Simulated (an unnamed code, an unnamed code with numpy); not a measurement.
# BaTe: Seebeck coefficient, 300 K against p-type doping, fitted and tested on a withheld row

System: BaTe, 1 Ba and 1 Te in the cell, space group Pm-3m. Cell as run: a = 4.113, b = 4.113, c = 4.113 Å, angles 90.0, 90.0, 90.0°, 2 atoms. From the study “Carriers in BaTe”.

Method: DFT LDA, scalar-relativistic, plane waves, norm-conserving pseudopotentials (unnamed code). Settings shared by all rows: cutoff 1120 eV. Semilocal functionals usually give gaps that are too small, and light masses that are too light along with them. Spin–orbit coupling is left out, which can shift and split bands of the heavier elements.

Boltzmann transport in rigid bands with a constant relaxation time, without phonon drag. Mean of the diagonal.

Computed values, one withheld:

```csv
p-type doping (cm⁻³),"Seebeck coefficient, 300 K (μV/K)"
1.000e17,655.9
1.000e18,458.0
3.000e18,?
1.000e19,264.7
1.000e20,104.3
3.000e20,58.1
1.000e21,39.8
```

What Seebeck coefficient, 300 K should the row at p-type doping = 3.000e18 cm⁻³ hold? Fit a suitable law to the other rows.

**Law.** For a non-degenerate semiconductor the Seebeck coefficient moves by (k/e) ln 10 = 198 μV/K for each decade of carriers, a straight line in log10 n. Only rows with |S| over 200 μV/K (a picked bound, near the onset of degeneracy) and past any maximum of |S| are used. In symbols, S = c0 + c1 log10 n, with Seebeck coefficient, 300 K in μV/K.

**Fit.** Least squares on 3 rows: the means are 18 for log10 n and 459.533 for the value; the sums about the means are Sxx = 2 and Sxy = -391.2. So c1 = Sxy/Sxx = -195.6 and c0 = 459.533 − c1 × 18 = 3980.33.

```csv
p-type doping (cm⁻³),log10 n,computed,fit,computed − fit
1.000e17,17,655.9,655.13,0.77
1.000e18,18,458.0,459.53,-1.53
1.000e19,19,264.7,263.93,0.77
```

The slope is -196 μV/K a decade, 99 % of the non-degenerate 198.

**Prediction.** At p-type doping = 3.000e18 cm⁻³, log10 n = 18.477, so the law predicts 366.23 μV/K. The computed value is 364.5 μV/K, 1.73 below the prediction (0.5 % of it). The row lies between fitted rows, so this is an interpolation.

Wall times in the study that this comes from, which may hold more runs than are used here (unnamed code, LDA, BaTe, 2 atoms, cutoff 1120 eV), all on 4 threads of Arm Neoverse V2, shared host:

| run | k-mesh | dense mesh | runs | wall time |
| --- | --- | --- | --- | --- |
| SCF | 4×4×4 | – | 1 | 3.7 s |
| cell relaxation | 6×6×6 | – | 1 | 7.4 s |
| cell relaxation | 10×10×10 | – | 2 | 8.7 to 12 s each |
| SCF, dense-mesh levels and bands, from a saved state | 10×10×10 | 12×12×12 | 1 | 11 s |
| SCF and states at listed k-points, from a saved state | 10×10×10 | – | 1 | 17 s |

Each time is that of one step. Some steps read the files of earlier runs, which need not all be listed here.

[Launcher and loader lines and one remark on files are left out of these logs.]

[Logs are printed without paths, hosts, clocks, repeated set-up lines and the standing remarks that a program may print on its own settings, such as how far it seeks lower states.]

[Hosts, paths, dates, database ids (printed as entryN), source tags and the programs' standing remarks are cut or masked in the printed files.]
